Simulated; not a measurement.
# Sb_C (−1) in a 54-atom cell of SiC (F-43m)

Wanted: the geometry of Sb_C at charge −1 in SiC (F-43m), and the states that it brings. We take a cell of 54 host atoms with 1 C taken out and 1 Sb put in.

Program: an electronic-structure code. Level of theory: plane-wave PAW DFT, r2SCAN; relaxation and single points of a defect supercell at fixed charge in a uniform background. Results are calculated unless marked as measured.

## Step 1: The starting structure

The cell holds 54 atoms: 27 Si, 26 C and 1 Sb. Its edges and angles: a = 9.242 Å, b = 9.242 Å, c = 9.242 Å, α = 60.0°, β = 60.0°, γ = 60.0°. It derives from SiC (space group F-43m). Nearest the centre at fractional (0.417, 0.417, 0.417): Sb28 at 0.00 Å, Si29 at 1.89 Å, Si33 at 1.89 Å, Si45 at 1.89 Å, Si27 at 1.89 Å, C46 at 3.08 Å, C34 at 3.08 Å, C16 at 3.08 Å. The cell carries charge −1.

Structure file:

```xyz
54
Lattice="0.0000 6.5349 6.5349 6.5349 0.0000 6.5349 6.5349 6.5349 0.0000" Properties=species:S:1:pos:R:3 pbc="T T T"
Si    0.0000    0.0000    0.0000
C     1.0891    1.0891    1.0891
Si    2.1783    2.1783    0.0000
C     3.2674    3.2674    1.0891
Si    4.3566    4.3566    0.0000
C     5.4457    5.4457    1.0891
Si    2.1783    0.0000    2.1783
C     3.2674    1.0891    3.2674
Si    4.3566    2.1783    2.1783
C     5.4457    3.2674    3.2674
Si    6.5349    4.3566    2.1783
C     7.6240    5.4457    3.2674
Si    4.3566    0.0000    4.3566
C     5.4457    1.0891    5.4457
Si    6.5349    2.1783    4.3566
C     7.6240    3.2674    5.4457
Si    8.7132    4.3566    4.3566
C     9.8023    5.4457    5.4457
Si    0.0000    2.1783    2.1783
C     1.0891    3.2674    3.2674
Si    2.1783    4.3566    2.1783
C     3.2674    5.4457    3.2674
Si    4.3566    6.5349    2.1783
C     5.4457    7.6240    3.2674
Si    2.1783    2.1783    4.3566
C     3.2674    3.2674    5.4457
Si    4.3566    4.3566    4.3566
Sb    5.4457    5.4457    5.4457
Si    6.5349    6.5349    4.3566
C     7.6240    7.6240    5.4457
Si    4.3566    2.1783    6.5349
C     5.4457    3.2674    7.6240
Si    6.5349    4.3566    6.5349
C     7.6240    5.4457    7.6240
Si    8.7132    6.5349    6.5349
C     9.8023    7.6240    7.6240
Si    0.0000    4.3566    4.3566
C     1.0891    5.4457    5.4457
Si    2.1783    6.5349    4.3566
C     3.2674    7.6240    5.4457
Si    4.3566    8.7132    4.3566
C     5.4457    9.8023    5.4457
Si    2.1783    4.3566    6.5349
C     3.2674    5.4457    7.6240
Si    4.3566    6.5349    6.5349
C     5.4457    7.6240    7.6240
Si    6.5349    8.7132    6.5349
C     7.6240    9.8023    7.6240
Si    4.3566    4.3566    8.7132
C     5.4457    5.4457    9.8023
Si    6.5349    6.5349    8.7132
C     7.6240    7.6240    9.8023
Si    8.7132    8.7132    8.7132
C     9.8023    9.8023    9.8023
```

Screening for the image-charge correction: ε∞ = 7.06, ε0 = 10.43, computed on the host (DFPT, PBEsol, on the r2SCAN cell), and a cell off the functional's own equilibrium shifts the ionic part.

The cell's shortest repeat is 9.2 Å.

## Step 2: Geometry, r2SCAN

Random displacements of about 0.05 Å break the site symmetry at the start, so that the relaxation can reach a distorted minimum if there is one. Forces are taken on a 2×2×2 shifted mesh. The cell holds 1 electron more than the neutral one, with a uniform background that keeps it neutral on the whole.

qm1.relax/input.yaml reads:

```yaml
crystal:
  lattice:
    - [0.0, 2.17829624, 2.17829624]
    - [2.17829624, 0.0, 2.17829624]
    - [2.17829624, 2.17829624, 0.0]
  atoms:
    - { symbol: Si, position: [0.0, 0.0, 0.0] }
    - { symbol: C, position: [0.25, 0.25, 0.25] }
  supercell: [3, 3, 3]
  defects: [{ substitution: { at: 27, symbol: Sb } }]
total_charge: -1
basis:
  ecutwfc: 500
  xc_grid: 2
hamiltonian:
  xc: r2scan
  pseudopotentials: { kind: paw, paw: { folder: soft_1 } }
kpoints:
  mp_grid: { grid: [2, 2, 2], shift: [0.5, 0.5, 0.5] }
scf:
  occupations: { method: fixed }
  max_iter: 80
output:
  forces: true
  charged_corrections: { epsilon: 7.06, static_epsilon: 10.43 }
relax:
  f_tol: 0.02
  max_steps: 80
  random_displacement: { amplitude: 0.05, seed: 2903 }
checkpoint:
  write: "../qm1.relax.run"
  compress: false
  write_wavefunctions: true
  write_every: 100000
```

Launch:

```console
$ dft run input.yaml --threads 4 --pin off --max-ram 7536MiB --backend cpu --events-out ev --progress --plain --runs-dir out
```

Numbers of over 12 decimals in the logs are rounded to 6 here.

What it wrote:

```text
[... repeated set-up lines and file paths are left out, and long positions are rounded to six places ...]
Engine: dft, x86_64-unknown-linux-gnu
Pseudopotentials: kind: paw
Pseudopotential: Si, paw, valence charge 4, recommended cutoff 500 eV (meta_gga), soft_1/Si.paw
Pseudopotential: C, paw, valence charge 4, recommended cutoff 500 eV (meta_gga), soft_1/C.paw
Pseudopotential: Sb, paw, valence charge 15, recommended cutoff 500 eV (meta_gga), soft_1/Sb.paw
Functional definition: r2SCAN
  parameter k0 = 0.174
  parameter k1 = 0.065
  parameter a1 = 4.9479
  exchange = r2scan_x(k0 = k0, k1 = k1, a1 = a1)
  correlation = r2scan_c
Crystal: 54 atoms, lattice volume = 558.142 Å³
Basis set: ecut = 500 eV, 14163 PW (Γ), exchange–correlation on 144×144×144 points (8 copies of the dense FFT grid, shifted against one another)
Bands: 168, of which v1, the nominal top of the filled ones, is band 114 counted from 1 (113 counted from 0)
Symmetry: 1 space group operations
k-points: 4 of 8 (time reversal used)
Non-local potential: Si, projectors of the file, l = 0: 2, l = 1: 2, l = 2: 1
Non-local potential: C, projectors of the file, l = 0: 2, l = 1: 2, l = 2: 1
Non-local potential: Sb, projectors of the file, l = 0: 2, l = 1: 2, l = 2: 2, l = 3: 1
PAW form: soft (Blöchl's): semilocal exchange-correlation on the pseudo side does not see the compensation charge
PAW frozen core: Si, regenerated for the run's functional (the file was generated under x = pbe(κ = 0.804, μ = 0.219515), c = pbe(β = 0.066725))
PAW frozen core: C, regenerated for the run's functional (the file was generated under x = pbe(κ = 0.804, μ = 0.219515), c = pbe(β = 0.066725))
PAW frozen core: Sb, regenerated for the run's functional (the file was generated under x = pbe(κ = 0.804, μ = 0.219515), c = pbe(β = 0.066725))
PAW one-centre angular grid: Si, 302 points (default); XC on 160 Gauss nodes
PAW one-centre angular grid: C, 302 points (default); XC on 219 of its mesh's 2255 points in the sphere
PAW one-centre angular grid: Sb, 590 points (default); XC on 160 Gauss nodes
Initial density: superposition of atomic densities (chi_scale 0.1, normalization cell, long waves kept (reshape's long-wave potential 0.14 eV rms))
Initial wavefunctions: pseudopotential atomic-orbital guess
Functional: x = r2scan, c = r2scan; τ floored in thin density (d = 2e-4 eV/Å³)
SCF iter   1: F=—  HF=-30302.056080 eV  |F-HF|=—  |Δ(HF+E_count)|=         —  Δρ=1.28e-1  dr2=1.11e2  dr2_τ=1.33e1  ethr=3.10e-3  ⟨swp⟩=5.0  Hψ=2346  notcnv=0  defer=202
preconditioner: auto → Resta (q_TF=auto, 2.350 Å⁻¹)  ε∞=3.9  [insulator: Δε(μ)=0.062 eV  Ē_g=13.562 eV  n_scr=112 (ndim 8)  ℏωp=23.2 eV  f_vac=0.000  ε∞_Penn≈3.9]
SCF iter   2: F=—  HF=-30275.852686 eV  |F-HF|=—  |Δ(HF+E_count)|=    2.62e1  Δρ=4.86e-2  dr2=1.22e1  dr2_τ=1.24e0  ethr=3.10e-3  ⟨swp⟩=3.2  Hψ=1449  notcnv=0  defer=197
SCF iter   3: F=—  HF=-30276.401011 eV  |F-HF|=—  |Δ(HF+E_count)|=   5.48e-1  Δρ=1.81e-2  dr2=1.20e0  dr2_τ=4.21e-2  ethr=3.10e-3  ⟨swp⟩=2.0  Hψ=1017  notcnv=0  defer=206
SCF iter   4: F=—  HF=-30276.638092 eV  |F-HF|=—  |Δ(HF+E_count)|=   2.37e-1  Δρ=1.69e-3  dr2=1.24e-2  dr2_τ=1.35e-3  ethr=5.28e-4  ⟨swp⟩=3.0  Hψ=923  notcnv=0  defer=208
SCF iter   5: F=—  HF=-30276.640987 eV  |F-HF|=—  |Δ(HF+E_count)|=   2.90e-3  Δρ=4.68e-4  dr2=1.13e-3  dr2_τ=7.66e-5  ethr=5.43e-6  ⟨swp⟩=3.0  Hψ=951  notcnv=0  defer=208
SCF iter   6: F=—  HF=-30276.641101 eV  |F-HF|=—  |Δ(HF+E_count)|=   1.14e-4  Δρ=1.10e-4  dr2=8.36e-5  dr2_τ=7.21e-6  ethr=4.95e-7  ⟨swp⟩=2.0  Hψ=1136  notcnv=0  defer=208
SCF iter   7: F=-30276.641105 eV  HF=-30276.641105 eV  |F-HF|=1.87e-7  |Δ(HF+E_count)|=   3.32e-6  Δρ=2.71e-5  dr2=3.67e-6  dr2_τ=2.56e-7  ethr=4.39e-9  ⟨swp⟩=5.0  Hψ=2492  notcnv=0
SCF 1 converged in 7 iterations: F = -30276.641105 eV  dr2 = 3.67e-6
  greatest PAW one-centre occupation: 0.996 electrons in one spin orbital (limit 2), on the Sb atom at site 27 (counted from 0), in its partial waves of l = 2
relax step   1: F+E_penalty+E_count = -30276.64110485 eV  Δ(F+E_penalty+E_count) = +0.000e0 eV  max|allowed force component| = 1.449e1 eV/Å  Δτ_max = 0.0000 Å  (7 SCF iters, dr2 threshold 1.00e-5 eV, accepted)
[... the SCF cycles and remarks between the steps are left out from here to the last step ...]
relax step   2: F+E_penalty+E_count = -30288.60057528 eV  Δ(F+E_penalty+E_count) = -1.196e1 eV  max|allowed force component| = 5.678e0 eV/Å  Δτ_max = 0.1992 Å  (5 SCF iters, dr2 threshold 1.00e-4 eV, accepted)
relax step   3: F+E_penalty+E_count = -30292.70862639 eV  Δ(F+E_penalty+E_count) = -4.108e0 eV  max|allowed force component| = 7.794e-1 eV/Å  Δτ_max = 0.2000 Å  (6 SCF iters, dr2 threshold 1.00e-4 eV, accepted)
relax step   4: F+E_penalty+E_count = -30292.64414973 eV  Δ(F+E_penalty+E_count) = +6.448e-2 eV  max|allowed force component| = 1.513e0 eV/Å  Δτ_max = 0.1660 Å  (6 SCF iters, dr2 threshold 3.80e-5 eV, rejected (line search))
relax step   5: F+E_penalty+E_count = -30292.84144005 eV  Δ(F+E_penalty+E_count) = -1.328e-1 eV  max|allowed force component| = 1.402e-1 eV/Å  Δτ_max = 0.0652 Å  (7 SCF iters, accepted)
relax step   6: F+E_penalty+E_count = -30292.84365398 eV  Δ(F+E_penalty+E_count) = -2.214e-3 eV  max|allowed force component| = 5.577e-2 eV/Å  Δτ_max = 0.0143 Å  (5 SCF iters, dr2 threshold 1.23e-6 eV, accepted)
SCF iter   1: F=—  HF=-30292.844731 eV  |F-HF|=—  |Δ(HF+E_count)|=         —  Δρ=3.66e-4  dr2=1.15e-3  dr2_τ=9.99e-4  ethr=2.68e-6  ⟨swp⟩=5.0  Hψ=1341  notcnv=0  defer=208
SCF iter   2: F=—  HF=-30292.844785 eV  |F-HF|=—  |Δ(HF+E_count)|=   5.34e-5  Δρ=1.89e-4  dr2=2.09e-4  dr2_τ=1.33e-6  ethr=5.06e-7  ⟨swp⟩=2.0  Hψ=1036  notcnv=0  defer=208
SCF iter   3: F=—  HF=-30292.844734 eV  |F-HF|=—  |Δ(HF+E_count)|=   5.05e-5  Δρ=3.94e-5  dr2=6.59e-6  dr2_τ=3.55e-7  ethr=9.17e-8  ⟨swp⟩=2.0  Hψ=819  notcnv=0  defer=203
SCF iter   4: F=—  HF=-30292.844506 eV  |F-HF|=—  |Δ(HF+E_count)|=   2.28e-4  Δρ=1.09e-5  dr2=5.22e-7  dr2_τ=2.15e-8  ethr=2.89e-9  ⟨swp⟩=2.0  Hψ=909  notcnv=0  defer=193
SCF iter   5: F=-30292.844506 eV  HF=-30292.844506 eV  |F-HF|=1.63e-8  |Δ(HF+E_count)|=   2.01e-7  Δρ=2.34e-6  dr2=4.38e-8  dr2_τ=3.79e-9  ethr=4.39e-11  ⟨swp⟩=5.0  Hψ=2368  notcnv=0
SCF 7 converged in 5 iterations: F = -30292.844506 eV  dr2 = 4.38e-8
relax step   7: F+E_penalty+E_count = -30292.84450600 eV  Δ(F+E_penalty+E_count) = -8.520e-4 eV  max|allowed force component| = 9.306e-3 eV/Å  Δτ_max = 0.0058 Å  (5 SCF iters, accepted)
NSCF: frozen V_eff on 4 k-points
the band table was solved once a step of the walk had ended and its energy, with any forces and stress, was formed, with the checks that follow a solve (3818 applications of the Hamiltonian). They found nothing against the state; [...]
iter 1 solved again at ethr=1.92e-11 eV; its pass at ethr=3.10e-3 eV (dr2=4.38e-8 eV) is discarded
SCF iter   1: F=—  HF=-30292.844506 eV  |F-HF|=—  |Δ(HF+E_count)|=         —  Δρ=2.34e-6  dr2=4.38e-8  dr2_τ=3.79e-9  ethr=1.92e-11  ⟨swp⟩=1.0  Hψ=1880  notcnv=0
SCF iter   2: F=-30292.844506 eV  HF=-30292.844506 eV  |F-HF|=3.67e-9  |Δ(HF+E_count)|=  1.82e-10  Δρ=1.21e-6  dr2=7.34e-9  dr2_τ=3.08e-10  ethr=1.92e-11  ⟨swp⟩=4.0  Hψ=1679  notcnv=0
SCF 8 converged in 2 iterations: F = -30292.844506 eV  dr2 = 7.34e-9
NSCF: frozen V_eff on 4 k-points
the band table was solved once a step of the walk had ended and its energy, with any forces and stress, was formed, with the checks that follow a solve (2537 applications of the Hamiltonian). They found nothing against the state; [...]
SCF converged after 2 iterations
Free energy (F): -30292.844506 eV
Harris-Foulkes:  -30292.844506 eV  (|F-HF|=3.67e-9)
Internal energy: -30292.844506 eV  (E = F + TS)
E sigma→0 (E₀):  -30292.844506 eV
Fermi energy:    12.117726 eV
--- Per-component energies (eV) ---
  E_band       = 628.266359
  E_kinetic    = 3747.304256
  E_local      = -4209.820623  (includes V_loc(G=0)·N_el)
  E_nonlocal   = 1570.838510
  E_hartree    = 1620.452144
  E_xc         = -2807.533681
  E_vxc        = -3247.780847  (∫ρ·V_xc dr)
  E_paw        = -21210.659625  (= ΣΔE_a)
  E_vpaw       = -625.598131  (= ΣTr[D̂ρ^β])
  E_aug_tail   = 0.000420  (compensation charges beyond the density's cutoff)
  E_vtau       = 152.418328  (kinetic-family band-sum trace: ∫τ·v_τ [+ j·A + Jᵃ·Aᵃ] dr)
  E_ewald      = -9001.224149
  E_core_change = -2.201758  (= ΣΔE_core)
  E_smearing   = -0.000000  (= −TS)
  E_closure    = -0.000000  (closes the sum)
  E_deformation_potential = -18.671459  (in the stress; not in F)
  Σ components = -30292.844506   (vs F -30292.844506, Δ=0.00e0)
--- Forces (eV/Å), atoms counted from 1 ---
  atom   1  Si    -0.00249282    -0.00411616    -0.00368728
  atom   2  C     -0.00052457     0.00112766    -0.00048787
  [... 9 atoms left out ...]
  atom  12  C     -0.00835917    -0.00436061     0.00883834
  [... 3 atoms left out ...]
  atom  16  C     -0.00724483     0.00609251    -0.00527627
  [... 10 atoms left out ...]
  atom  27  Si     0.00269057     0.00191585     0.00165050
  atom  28  Sb    -0.00544435    -0.00660214    -0.00889977
  atom  29  Si    -0.00242549    -0.00526607    -0.00140549
  atom  30  C      0.00763141     0.00749010     0.00126410
  [... 2 atoms left out ...]
  atom  33  Si    -0.00301661    -0.00486876     0.00388857
  atom  34  C      0.00685647     0.00369185     0.00786590
  [... 10 atoms left out ...]
  atom  45  Si    -0.00552846     0.00114663    -0.00146984
  atom  46  C      0.00298547     0.00614931     0.00810839
  [... 8 atoms left out ...]
  max |Σ_I F_I| component: 3.20e-3 eV/Å
--- Charged-cell corrections in eV (Makov–Payne, q = -1.000 e, ε = 10.430) ---
  F (periodic)     = -30292.844506  (uncorrected; the corrections below are reported, never added to it)
  E_corr1          = +0.242156  (monopole, q²α_M/2εL)
  F Makov-Payne    = -30292.602350  (F + E_corr1; no measured alignment; for a localised charge, not one spread in a band: unchecked)
  no potential alignment in this run, which stands beside a crystal: run the host's input off dft write-host-input, and read the two finished runs by dft place-levels (neither reads a slab, a wire or a sheet, whose cell leaves a vacuum)
--- Band table (eV) ---
  k-point 0: bands = ["-18.0463", "-18.0462", "-18.0364", "-17.9573", [... 160 left out ...] "18.5961", "18.6155", "18.8533", "18.8535"]
  k-point 1: bands = ["-18.0463", "-18.0462", "-18.0364", "-17.9573", [... 160 left out ...] "18.5667", "18.6358", "18.6631", "18.7348"]
  [... further k-points left out ...]
--- Relaxed structure (7 steps of the walk, 6 accepted, 0 SCFs on fresh bases) ---
  F+E_penalty+E_count = -30292.84450600 eV   max|allowed force component| = 9.306e-3 eV/Å
  atoms:
    - { symbol: Si, position: [4.399125681252725e-5, -0.000722, -0.000240] }
    - { symbol: C, position: [0.083363, 0.082611, 0.083085] }
    [... 9 atoms left out ...]
    - { symbol: C, position: [0.076029, 0.416922, 0.755691] }
    [... 3 atoms left out ...]
    - { symbol: C, position: [0.076056, 0.755182, 0.417413] }
    [... 10 atoms left out ...]
    - { symbol: Si, position: [0.313713, 0.312958, 0.313416] }
    - { symbol: Sb, position: [0.415410, 0.414626, 0.415142] }
    - { symbol: Si, position: [0.316097, 0.315345, 0.718934] }
    - { symbol: C, position: [0.417658, 0.416906, 0.755692] }
    [... 2 atoms left out ...]
    - { symbol: Si, position: [0.316112, 0.718389, 0.315849] }
    - { symbol: C, position: [0.417646, 0.755244, 0.417358] }
    [... 10 atoms left out ...]
    - { symbol: Si, position: [0.719171, 0.315364, 0.315822] }
    - { symbol: C, position: [0.756003, 0.416889, 0.417358] }
    [... 8 atoms left out ...]
```

Run time: 3.2 min. Hardware: 4 threads of Intel Xeon Platinum 8259CL at 2.50GHz (Skylake/Cascade Lake), shared host; peak memory 2.9 GiB; 11 min of CPU time.

Relaxation path:

```tsv
step	energy less that of the first step (eV)	largest force component (eV/Å)
1	0.0000	14.4858
2	-11.9595	5.6778
3	-16.0675	0.7794
4	-16.0030	1.5134
5	-16.2003	0.1402
6	-16.2025	0.0558
7	-16.2034	0.0093
```

Relaxation step 4 was tried and not accepted.

The atoms that moved most (Å, from the sites as typed, ahead of the random displacement, the mean shift of all atoms taken out):

```tsv
atom	dx	dy	dz	length
Si27	-0.257	-0.257	-0.257	0.446
Si29	0.230	0.230	-0.226	0.396
Si45	-0.226	0.230	0.230	0.396
Si33	0.230	-0.226	0.230	0.396
C26	-0.047	-0.047	0.023	0.070
C10	0.023	-0.047	-0.047	0.070
C22	-0.046	0.023	-0.046	0.070
C46	0.012	0.045	0.045	0.065
```

The largest force component ends at 0.0093 eV/Å, within the tolerance of 0.02 eV/Å. The energy fell by 16.20 eV, counted from the randomly displaced start.

Neighbours of Sb28 at the end:

```tsv
atom	distance (Å)
Si45	2.292
Si33	2.292
Si29	2.293
Si27	2.302
C22	3.122
C10	3.122
C26	3.122
C24	3.142
C40	3.142
C16	3.142
C12	3.142
C44	3.142
C32	3.142
C30	3.168
C46	3.169
C34	3.169
```

(Continued in part 2 of 2.)

[Logs are printed without paths, hosts, clocks, repeated set-up lines and the standing remarks that a program may print on its own settings, such as how far it seeks lower states.]

[Hosts, paths, dates, database ids (printed as entryN), source tags and the programs' standing remarks are cut or masked in the printed files.]

[A defect's name tells the site on which it was built; relaxed atoms can leave that site.]

[For some hosts the program warned that the k-mesh of the response run may be too coarse for force constants and the static dielectric constant; such warnings are not shown here.]
